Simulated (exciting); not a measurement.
# CaClF (Rorisite): the F K edge from the Bethe–Salpeter equation, part 2 of 3

How far do the exchange and direct terms reshape the F K edge of CaClF (Rorisite)?

exciting sodium; X-ray absorption, core-level Bethe-Salpeter equation, exchange and statically screened direct term, Tamm-Dancoff, all-electron LAPW+lo LDA.

So far. Step 3 (A richer basis for the empty states): Against the first ground state the total energy moves by -9 meV an atom and the gap by -0.01 eV.

## 4. Screening, kernels and BSE for F atom 5

The absorber has 4 Ca at 2.36 Å (tetrahedral, site symmetry -4m2).

input.xml

```
<input>
  <title>CaClF</title>
  <structure speciespath="." autormt="false" epslat="1.0e-5">
    <crystal>
      <basevect>7.3585935279 0.0000000000 0.0000000000</basevect>
      <basevect>0.0000000000 7.3585935279 0.0000000000</basevect>
      <basevect>0.0000000000 0.0000000000 12.8841527153</basevect>
    </crystal>
    <species speciesfile="Ca.xml" rmt="2.464">
      <atom coord="0.0000000000 0.5000000000 0.8038000000"/>
      <atom coord="0.5000000000 0.0000000000 0.1962000000"/>
    </species>
    <species speciesfile="Cl.xml" rmt="2.300">
      <atom coord="0.0000000000 0.5000000000 0.3568000000"/>
      <atom coord="0.5000000000 0.0000000000 0.6432000000"/>
    </species>
    <species speciesfile="F.xml" rmt="1.866">
      <atom coord="0.5000000000 0.5000000000 0.0000000000"/>
      <atom coord="0.0000000000 0.0000000000 0.0000000000"/>
    </species>
  </structure>
  <groundstate do="skip" xctype="LDA_PW" ngridk="4 4 3" rgkmax="7" gmaxvr="14" nempty="8" swidth="0.001" maxscl="100" epsengy="1e-5"/>
  <xs xstype="BSE" ngridk="4 4 2" ngridq="4 4 2" vkloff="0.097 0.273 0.493" rgkmax="7" nempty="50" gqmax="3" lmaxapwwf="5" lmaxemat="2" broad="0.01654" tevout="true">
    <energywindow intv="23.578 25.195" points="439"/>
    <screening screentype="full" nempty="76"/>
    <BSE xas="true" xasspecies="3" xasatom="1" xasedge="K" bsetype="singlet" nstlxas="1 46"/>
    <qpointset>
      <qpoint>0 0 0</qpoint>
    </qpointset>
    <plan>
      <doonly task="xsgeneigvec"/>
      <doonly task="writepmatxs"/>
      <doonly task="scrgeneigvec"/>
      <doonly task="scrwritepmat"/>
      <doonly task="screen"/>
      <doonly task="scrcoulint"/>
      <doonly task="exccoulint"/>
    </plan>
  </xs>
</input>
```

input.xml for the last start (plan only)

```
  <plan>
    <doonly task="bse"/>
  </plan>
```

The run is started by

```console
OMP_NUM_THREADS=1 mpirun -n 2 exciting
OMP_NUM_THREADS=2 exciting
```

Numbers of over 12 decimals in the logs are rounded to 6 here.

What it wrote:

```text
| EXCITING SODIUM started for task xsgeneigvec ( 301)                          =
One-shot GS runs for BSE calculations
One-shot GS runs for k+qmt/2 grids
Info(xsgeneigvec): Generating eigenvectors for Q-point      1
Info(xsgeneigvec): Generation of eigenvectors finished
| EXCITING SODIUM started for task writepmatxs ( 320)                          =
Info(writepmatxs): Momentum matrix elements finished
| EXCITING SODIUM started for task scrgeneigvec ( 401)                         =
One-shot GS runs for BSE calculations
One-shot GS runs for k+qmt/2 grids
Info(xsgeneigvec): Generating eigenvectors for Q-point      1
Using screening GS parameters.
Info(xsgeneigvec): Generation of eigenvectors finished
| EXCITING SODIUM started for task scrwritepmat ( 420)                         =
Info(writepmatxs): Momentum matrix elements finished
Info(scrwritepmat): Momentum matrix elements for screening finished
| EXCITING SODIUM started for task screen ( 430)                               =
Info(screenlauncher): Calculating screening for unshifted q-grid.
Info(screenlauncher): Number of q points:      12
Info(screenlauncher): lowest (partially)  unoccupied state:     25
Info(screenlauncher): highest (partially) occupied state  :     24
Info(screenlauncher): number of occupied states considered:   24
Info(screenlauncher): number of unoccupied states considered:   77
Info(screenlauncher): Starting loop over q-points
Info(screenlauncher): Screening for unshifted q-grid finished
Info(screenlauncher): Screening finished
| EXCITING SODIUM started for task scrcoulint ( 440)                           =
Info(scrcoulintlauncher): Setting up screened Coulomb interaction matrix W.
Info(scrcoulintlauncher): Using momentum transfer vectors from list :   1 to  1
Info(scrcoulintlauncher): Calculating screened Coulomb interaction matrix W
Info(scrcoulintlauncher): Momentum transfer list index: iqmt=  1
Info(scrcoulintlauncher): Momentum transfer: vqmtl=   0.000   0.000   0.000
Info(scrcoulintlauncher): Calculating RR block of W
Info(scrcoulint): Inspecting occupations...
Info(setranges_modxs): Number of non-reduced k-points:       32
Info(setranges_modxs): Number of states considered:       75
Info(setranges_modxs): Number of (partially) occupied states:        2
Info(setranges_modxs): Highest (partially) occupied states:       24
Info(setranges_modxs): Number of (partially) unoccupied states:       51
Info(setranges_modxs): Lowest (partially) unoccupied states:       25
Info(scrcoulint): Selecting transitions...
Info(select_transitions): Inspecting transitions in the  band interval:
  lowest occupied state:   1
  highest occupied state:   2
  lowest unoccupied state:  25
  highest unoccupied state:  70
  Opening gap with a scissor of:      0.000/H      0.000/eV
Info(select_transitions): Number of participating transitions:    2944
Info(scrcoulint): Size of file SCCLI will be about     0.066593 GB
Info(scrcoulint): Using q-grid
Info(scrcoulint): Number of reduced q-points:     12
Info(scrcoulint): Number of non-reduced q-points:     32
Info(scrcoulint): Calculating W(G1,G2,qr) fourier coefficients
Info(scrcoulint): Calculating W matrix elements
Info(scrcoulintlauncher): Screened coulomb interaction finished for iqmt=   1
| EXCITING SODIUM started for task exccoulint ( 441)                           =
Info(exccoulintlauncher): Setting up exchange interaction matrix V.
Info(exccoulintlauncher): Using momentum transfer vectors from list :   1 to  1
Info(exccoulintlauncher):Calculating exchange interaction matrix V
Info(exccoulintlauncher): Momentum transfer list index: iqmt=  1
Info(exccoulintlauncher): Momentum transfer: vqmtl=   0.000   0.000   0.000
Info(exccoulintlauncher): Calculating RR block of V
Info(exccoulint): Inspecting occupations...
Info(setranges_modxs): Number of non-reduced k-points:       32
Info(setranges_modxs): Number of states considered:       75
Info(setranges_modxs): Number of (partially) occupied states:        2
Info(setranges_modxs): Highest (partially) occupied states:       24
Info(setranges_modxs): Number of (partially) unoccupied states:       51
Info(setranges_modxs): Lowest (partially) unoccupied states:       25
Info(exccoulint): Selecting transitions...
Info(select_transitions): Inspecting transitions in the  band interval:
  lowest occupied state:   1
  highest occupied state:   2
  lowest unoccupied state:  25
  highest unoccupied state:  70
  Opening gap with a scissor of:      0.000/H      0.000/eV
Info(select_transitions): Number of participating transitions:    2944
Info(exccoulint): Size of file EXCLI will be about     0.066593 GB
Info(exccoulint): Generating plane wave matrix elements for momentum transfer iqmt=   1
  Timing (in seconds)	   :     885.709
Info(exccoulint): Generating V matrix elements
Info(exccoulint): Zeroing Coulomb potential at G+qmt index:  1
Info(exccoulintlauncher): Exchange interaction finished for iqmt=   1
| EXCITING SODIUM started for task bse ( 445)                                  =
Info(bselauncher): Init time:    0.820660
Info(bselauncher): Setting up and diagonalizing BSE Hamiltonian.
Info(bselauncher): Using momentum transfer vectors from list :   1 to  1
Info(bselauncher): Distributing qmt-points over   1 processes.
Info(bselauncher): BSE type: singlet
Info(bselauncher): Momentum transfer list index: iqmt=  1
Info(bselauncher): Momentum transfer: vqmtl=   0.000   0.000   0.000
Info(bse): Inspecting occupations...
Info(setranges_modxs): Number of non-reduced k-points:       32
Info(setranges_modxs): Number of states considered:       75
Info(setranges_modxs): Number of (partially) occupied states:        2
Info(setranges_modxs): Highest (partially) occupied states:       24
Info(setranges_modxs): Number of (partially) unoccupied states:       51
Info(setranges_modxs): Lowest (partially) unoccupied states:       25
Info(select_transitions): Inspecting transitions in the  band interval:
  lowest occupied state:   1
  highest occupied state:   2
  lowest unoccupied state:  25
  highest unoccupied state:  70
  Opening gap with a scissor of:      0.000/H      0.000/eV
Info(select_transitions): Number of participating transitions:    2944
Info(bse): Selecting transitions...
Info(bse):bsegap (eV):   653.851029
Info(bse): Assembling BSE matrix
  RR/RA blocks of global BSE-Hamiltonian:
  Size of the Hamiltonian:    2944
  Number of k-points:      32
  Distributing matrix to   1 processes
  Local matrix shape   2944 x  2944
Info(bse): max local RAM needed for BSE matrices ~     0.129150 GB
Info(setup_bse_block): Setting up RR part of hamiltonian
Info(setup_bse_block): Singlet spin state
Info(bse): Diagonalizing RR Hamiltonian (TDA)
Info(bse): Invoking Lapack routine ZHEEVR
      2944 eigen solutions found in the interval:
         i1=       1 i2=    2944
Info(bse): Writing excition energies and oscillator strengths to text file.
Info(makespectrum_dist): Making spectrum using formula for coupling with time reversed AR basis.
Info(makespectrum_dist): Using formalism for vanishing momentum transfer.
Info(writederived): Writing quantities derived from the macroscopic dielectric function.
Info(bselauncher): Spectrum finished for iqmt=  1
Info(bselauncher): All done for BSE type singlet
```

Elapsed: 29 min, on 2 MPI ranks of Arm Neoverse V1, shared host.

Wall time by task: xsgeneigvec 16 s, writepmatxs 9.8 s, scrgeneigvec 16 s, scrwritepmat 6.2 s, screen 5.3 min, scrcoulint 7.3 min, exccoulint 15 min, bse 24 s.

The F K spectrum of F atom 5 (energy from the Kohn–Sham onset, core level to the lowest empty state found on the meshes used, 653.58 eV; the ground-state mesh sets it, and the shifted mesh has its lowest transition 0.27 eV above it; Im ε scaled to the maximum of the singlet run; cut below the end of the band set):

```tsv
E (eV)	isotropic	ε ⊥ c	ε ∥ c
-4.5	0.02	0.02	0.02
-4.0	0.03	0.02	0.03
-3.5	0.03	0.03	0.04
-3.0	0.05	0.04	0.06
-2.5	0.07	0.06	0.09
-2.0	0.12	0.10	0.16
-1.5	0.24	0.18	0.36
-1.0	0.63	0.45	0.99
-0.5	1.00	1.04	0.92
0.0	0.70	0.76	0.56
0.5	0.41	0.43	0.37
1.0	0.30	0.31	0.30
1.5	0.24	0.25	0.21
2.0	0.21	0.22	0.19
2.5	0.23	0.23	0.23
3.0	0.26	0.25	0.29
3.5	0.26	0.27	0.24
4.0	0.29	0.30	0.26
4.5	0.32	0.34	0.28
5.0	0.34	0.37	0.27
5.5	0.38	0.42	0.29
6.0	0.32	0.33	0.30
6.5	0.23	0.22	0.26
7.0	0.17	0.15	0.21
7.5	0.13	0.11	0.17
8.0	0.12	0.11	0.14
8.5	0.13	0.13	0.11
9.0	0.16	0.17	0.13
9.5	0.21	0.24	0.14
10.0	0.19	0.22	0.13
10.5	0.14	0.15	0.11
11.0	0.11	0.11	0.09
11.5	0.10	0.10	0.08
12.0	0.11	0.13	0.07
12.5	0.17	0.22	0.08
13.0	0.21	0.25	0.12
13.5	0.17	0.18	0.16
14.0	0.15	0.14	0.17
14.5	0.15	0.12	0.19
15.0	0.14	0.12	0.18
15.5	0.11	0.09	0.15
16.0	0.09	0.07	0.13
16.5	0.10	0.07	0.16
17.0	0.11	0.07	0.18
17.5	0.10	0.08	0.14
18.0	0.09	0.08	0.11
18.5	0.08	0.07	0.11
19.0	0.08	0.06	0.11
```

Maxima (height): -0.5 eV (1.00), 5.4 eV (0.38), 9.7 eV (0.21) and 12.9 eV (0.22).

The Hamiltonian has 2944 rows. The lowest groups of eigenvalues and the brightest ones, on the scale above (the program counts from the shifted mesh's onset, 0.27 eV higher). Core spinors bring spin-forbidden partners, so dark means forbidden by spin or by symmetry, and the shifted mesh splits states that symmetry would keep together:

```tsv
energy (eV)	states within 10 meV	relative strength
-1.142	2	dark
-0.832	1	dark
-0.808	1	0.64
-0.655	2	2.8e-4
-0.499	2	dark
-0.479	2	1.00
-0.113	2	0.094
-0.050	2	0.077
5.363	2	0.074
12.812	2	0.060
12.853	2	0.070
```

## 5. Independent particles

input.xml, as its differences from that of step 4:

```diff
@@ -25,3 +25,3 @@
     <screening screentype="full" nempty="76"/>
-    <BSE xas="true" xasspecies="3" xasatom="1" xasedge="K" bsetype="singlet" nstlxas="1 46"/>
+    <BSE xas="true" xasspecies="3" xasatom="1" xasedge="K" bsetype="IP" nstlxas="1 46"/>
     <qpointset>
@@ -30,9 +30,3 @@
     <plan>
-      <doonly task="xsgeneigvec"/>
-      <doonly task="writepmatxs"/>
-      <doonly task="scrgeneigvec"/>
-      <doonly task="scrwritepmat"/>
-      <doonly task="screen"/>
-      <doonly task="scrcoulint"/>
-      <doonly task="exccoulint"/>
+      <doonly task="bse"/>
     </plan>
```

The run is started by

```console
OMP_NUM_THREADS=2 exciting
```

What it wrote:

```text
| EXCITING SODIUM started for task bse ( 445)                                  =
Info(bselauncher): Init time:    0.816239
Info(bselauncher): Setting up and diagonalizing BSE Hamiltonian.
Info(bselauncher): Using momentum transfer vectors from list :   1 to  1
Info(bselauncher): Distributing qmt-points over   1 processes.
Info(bselauncher): BSE type: IP
Info(bselauncher): Momentum transfer list index: iqmt=  1
Info(bselauncher): Momentum transfer: vqmtl=   0.000   0.000   0.000
Info(bse): Inspecting occupations...
Info(setranges_modxs): Number of non-reduced k-points:       32
[...]
highest unoccupied state:  70
  Opening gap with a scissor of:      0.000/H      0.000/eV
Info(select_transitions): Number of participating transitions:    2944
Info(bse): Selecting transitions...
Info(bse):bsegap (eV):   653.851029
Info(bse): IP requested, nothing much to do
Info(bse): Writing excition energies and oscillator strengths to text file.
Info(makespectrum_dist): Making spectrum using formula for coupling with time reversed AR basis.
Info(makespectrum_dist): Using formalism for vanishing momentum transfer.
Info(writederived): Writing quantities derived from the macroscopic dielectric function.
Info(bselauncher): Spectrum finished for iqmt=  1
Info(bselauncher): All done for BSE type IP
```

Run time: 1.5 s. Hardware: 2 threads.

Maxima (height): 2.2 eV (0.44), 7.8 eV (0.45), 11.5 eV (0.29), 14.6 eV (0.27) and 16.1 eV (0.25); 2 lower ones aren't listed. The spectrum differs from the singlet run by 85 % r.m.s. Moving the earlier curve by +2.6 eV leaves 43 %. The highest maximum lies at 7.8 eV (0.45), against -0.5 eV (1.00).

## 6. Exchange alone

input.xml, as its differences from that of step 5:

```diff
@@ -25,3 +25,3 @@
     <screening screentype="full" nempty="76"/>
-    <BSE xas="true" xasspecies="3" xasatom="1" xasedge="K" bsetype="IP" nstlxas="1 46"/>
+    <BSE xas="true" xasspecies="3" xasatom="1" xasedge="K" bsetype="RPA" nstlxas="1 46"/>
     <qpointset>
```

The run is started by

```console
OMP_NUM_THREADS=2 exciting
```

What it wrote:

```text
| EXCITING SODIUM started for task bse ( 445)                                  =
Info(bselauncher): Init time:    0.814905
Info(bselauncher): Setting up and diagonalizing BSE Hamiltonian.
Info(bselauncher): Using momentum transfer vectors from list :   1 to  1
Info(bselauncher): Distributing qmt-points over   1 processes.
Info(bselauncher): BSE type: RPA
Info(bselauncher): Momentum transfer list index: iqmt=  1
Info(bselauncher): Momentum transfer: vqmtl=   0.000   0.000   0.000
Info(bse): Inspecting occupations...
Info(setranges_modxs): Number of non-reduced k-points:       32
[...]
Info(setup_bse_block): Setting up RR part of hamiltonian
Info(setup_bse_block): Using RPA approximation
Info(bse): Diagonalizing RR Hamiltonian (TDA)
Info(bse): Invoking Lapack routine ZHEEVR
      2944 eigen solutions found in the interval:
         i1=       1 i2=    2944
Info(bse): Writing excition energies and oscillator strengths to text file.
Info(makespectrum_dist): Making spectrum using formula for coupling with time reversed AR basis.
Info(makespectrum_dist): Using formalism for vanishing momentum transfer.
Info(writederived): Writing quantities derived from the macroscopic dielectric function.
Info(bselauncher): Spectrum finished for iqmt=  1
Info(bselauncher): All done for BSE type RPA
```

It took 26 s on 2 threads.

Maxima (height): 2.2 eV (0.43), 7.9 eV (0.45), 11.5 eV (0.29), 14.6 eV (0.27) and 16.1 eV (0.25); 2 lower ones aren't listed. Against the independent-particle run the r.m.s. difference is 2 %.

## 7. A changed run

In this try the input is made faulty on purpose, to show what that does.

input.xml, as its differences from that of step 6:

```diff
@@ -24,4 +24,4 @@
     <energywindow intv="23.578 25.195" points="439"/>
-    <screening screentype="full" nempty="76"/>
-    <BSE xas="true" xasspecies="3" xasatom="1" xasedge="K" bsetype="RPA" nstlxas="1 46"/>
+    <screening screentype="full" nempty="3"/>
+    <BSE xas="true" xasspecies="3" xasatom="1" xasedge="K" bsetype="singlet" nstlxas="1 46"/>
     <qpointset>
@@ -30,3 +30,6 @@
     <plan>
-      <doonly task="bse"/>
+      <doonly task="scrgeneigvec"/>
+      <doonly task="scrwritepmat"/>
+      <doonly task="screen"/>
+      <doonly task="scrcoulint"/>
     </plan>
```

input.xml for the last start (plan only)

```
  <plan>
    <doonly task="bse"/>
  </plan>
```

The run is started by

```console
OMP_NUM_THREADS=1 mpirun -n 2 exciting
OMP_NUM_THREADS=2 exciting
```

What it wrote:

```text
| EXCITING SODIUM started for task scrgeneigvec ( 401)                         =
One-shot GS runs for BSE calculations
One-shot GS runs for k+qmt/2 grids
Info(xsgeneigvec): Generating eigenvectors for Q-point      1
Using screening GS parameters.
Info(xsgeneigvec): Generation of eigenvectors finished
| EXCITING SODIUM started for task scrwritepmat ( 420)                         =
Info(writepmatxs): Momentum matrix elements finished
Info(scrwritepmat): Momentum matrix elements for screening finished
| EXCITING SODIUM started for task screen ( 430)                               =
[...]
Info(setup_bse_block): Setting up RR part of hamiltonian
Info(setup_bse_block): Singlet spin state
Info(bse): Diagonalizing RR Hamiltonian (TDA)
Info(bse): Invoking Lapack routine ZHEEVR
      2944 eigen solutions found in the interval:
         i1=       1 i2=    2944
Info(bse): Writing excition energies and oscillator strengths to text file.
Info(makespectrum_dist): Making spectrum using formula for coupling with time reversed AR basis.
Info(makespectrum_dist): Using formalism for vanishing momentum transfer.
Info(writederived): Writing quantities derived from the macroscopic dielectric function.
Info(bselauncher): Spectrum finished for iqmt=  1
Info(bselauncher): All done for BSE type singlet
```

Elapsed: 9.4 min, on 2 MPI ranks.

(Continued in part 3 of 3.)

[Banner, clock and machine lines of the logs are left out without a mark of their own.]

[Logs are printed without paths, hosts, clocks, repeated set-up lines and the standing remarks that a program may print on its own settings, such as how far it seeks lower states.]

[Hosts, paths, dates, database ids (printed as entryN), source tags and the programs' standing remarks are cut or masked in the printed files.]
